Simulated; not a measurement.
Entries from a set of simulations; values are calculated unless marked as measured.

## MgO (Periclase, Fm-3m): from the cell to its phonons

The structure is cubic, space group Fm-3m (No. 225). Conventional cell: a = 4.215 Å, b = 4.215 Å, c = 4.215 Å, α = 90.00°, β = 90.00°, γ = 90.00°. Nearest to Mg lie 6 O at 2.11 Å. Nearest to O lie 6 Mg at 2.11 Å. Farther neighbours and most contacts between anions are not listed.

* method: DFT PBEsol, scalar-relativistic, plane waves, PAW; PAW set soft_1
* program: unnamed code
* settings of one run: cutoff 420 eV, 8×8×8 k-mesh, 4×4×4 q-mesh, fixed occupations, PAW set soft 1
* cost: 5 runs, 15 s in all on 4 threads of AMD EPYC 9R45, shared host (the runs of this entry)
* notes: The database entry behind the starting cell differs from later determinations by our own check (about 0.1 % long). The PAW files were made for PBE and serve the other functionals too. With the macroscopic field of the longitudinal modes the top of the zone-centre spectrum lies at 692 cm⁻¹, against 387 cm⁻¹ without it. These are harmonic frequencies at zero temperature: anharmonic shifts, linewidths and thermal expansion are left out.
* space group after relaxation (within 0.01 Å): Fm-3m
* volume per atom: 9.36 Å³
* gap on the k-mesh: 4.62 eV
* highest optical mode at the zone centre (no LO-TO term): 387 cm⁻¹
* top of the zone-centre spectrum with the field: 692 cm⁻¹
* lowest optical zone-centre mode: 387 cm⁻¹
* mean high-frequency dielectric constant: 3.25
* mean static dielectric constant: 10.4
* largest Born charge (third of the trace): 1.98 e
* lowest mode on the q mesh (acoustic modes at Γ apart): 179 cm⁻¹
* highest frequency on the path or at a solved wavevector: 692 cm⁻¹
* zero-point energy per atom: 72.2 meV
* heat capacity at 300 K: 18.7 J/(mol atoms K)
* vibrational entropy at 300 K: 14.1 J/(mol atoms K)
* Debye temperature (second moment): 750 K
* imaginary modes on the 4×4×4 q mesh: none

The structure is a minimum as far as tested: no mode is imaginary at the 8 irreducible wavevectors of the 4×4×4 mesh, and the softest away from the acoustic zeros lies at 179 cm⁻¹. Without the field, the optical modes at Γ form one degenerate level at 387 cm⁻¹.

[Hosts, paths, dates, database ids (printed as entryN), source tags and the programs' standing remarks are cut or masked in the printed files.]
